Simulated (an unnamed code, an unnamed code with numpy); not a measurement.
# BaS: Seebeck coefficient, 900 K against p-type doping, fitted and tested on a withheld row

System: BaS, 1 Ba and 1 S in the cell, space group Fm-3m. Cell as run: a = 4.544, b = 4.544, c = 4.544 Å, angles 60.0, 60.0, 60.0°, 2 atoms. From the study “BaS: band edges, effective masses and transport”.

Method: DFT PBE, scalar-relativistic, plane waves, PseudoDojo norm-conserving pseudopotentials (unnamed code). Settings shared by all rows: cutoff 770 eV. The valence top is 3-fold degenerate, so holes have several branches whose masses depend on direction. Spin–orbit coupling, left out here, would split a branch off, which lowers the hole density of states and the p-type Seebeck coefficient. At 300 K and 1e18 cm⁻³ the holes give a Lorenz number of 2.38e-8 V²/K², against 1.86e-8 for one parabolic band: non-parabolic or further bands raise it, and so does an edge that the interpolation resolves poorly, so the value is rough. Semilocal functionals usually give gaps that are too small, and light masses that are too light along with them. Spin–orbit coupling is left out, which can shift and split bands of the heavier elements.

Boltzmann transport in rigid bands with a constant relaxation time, without phonon drag. Mean of the diagonal.

Results; the value marked ? is withheld:

```
p-type doping (cm⁻³)  Seebeck coefficient, 900 K (μV/K)
            1.000e17                             1049.9
            1.000e18                              851.5
            3.000e18                              756.9
            1.000e19                              653.2
            3.000e19                              558.7
            1.000e20                              455.4
            3.000e20                              362.2
            1.000e21                                  ?
```

Q: What Seebeck coefficient, 900 K should the row at p-type doping = 1.000e21 cm⁻³ hold? Fit a suitable law to the other rows.

**Law.** For a non-degenerate semiconductor the Seebeck coefficient moves by (k/e) ln 10 = 198 μV/K for each decade of carriers, a straight line in log10 n. Only rows with |S| over 200 μV/K (a picked bound, near the onset of degeneracy) and past any maximum of |S| are used. In symbols, S = c0 + c1 log10 n, with Seebeck coefficient, 900 K in μV/K.

**Fit.** Least squares on 7 rows: the means are 18.9187 for log10 n and 669.686 for the value; the sums about the means are Sxx = 8.63634 and Sxy = -1709.24. So c1 = Sxy/Sxx = -197.912 and c0 = 669.686 − c1 × 18.9187 = 4413.93.

```
p-type doping (cm⁻³)  log10 n  computed      fit  computed − fit
            1.000e17       17    1049.9  1049.43            0.47
            1.000e18       18     851.5   851.51           -0.01
            3.000e18   18.477     756.9   757.11           -0.21
            1.000e19       19     653.2   653.60           -0.40
            3.000e19   19.477     558.7   559.20           -0.50
            1.000e20       20     455.4   455.69           -0.29
            3.000e20   20.477     362.2   361.29            0.91
```

The slope is -198 μV/K a decade, 100 % of the non-degenerate 198.

**Prediction.** At p-type doping = 1.000e21 cm⁻³, log10 n = 21, so the law predicts 257.78 μV/K. The computed value is 262.5 μV/K, 4.72 above the prediction (1.8 % of it). The row lies beyond the fitted rows, so this is an extrapolation. The miss is 9.9 times the rms residual of the fit, 0.48.

Wall times in the study that this comes from, which may hold more runs than are used here (unnamed code, PBE, BaS, 2 atoms, cutoff 770 eV), all on 4 threads of Intel Xeon at 2.50GHz (Skylake/Cascade Lake), shared host:

| run | k-mesh | dense mesh | runs | wall time |
| --- | --- | --- | --- | --- |
| SCF | 6×6×6 | – | 1 | 2.5 s |
| cell relaxation | 8×8×8 | – | 2 | 8.3 to 14 s each |
| SCF, dense-mesh levels and bands, from a saved state | 8×8×8 | 14×14×14 | 1 | 14 s |
| SCF and states at listed k-points, from a saved state | 8×8×8 | – | 1 | 17 s |

Each time is that of one step. Some steps read the files of earlier runs, which need not all be listed here.

[Launcher and loader lines and one remark on files are left out of these logs.]

[Logs are printed without paths, hosts, clocks, repeated set-up lines and the standing remarks that a program may print on its own settings, such as how far it seeks lower states.]

[Hosts, paths, dates, database ids (printed as entryN), source tags and the programs' standing remarks are cut or masked in the printed files.]
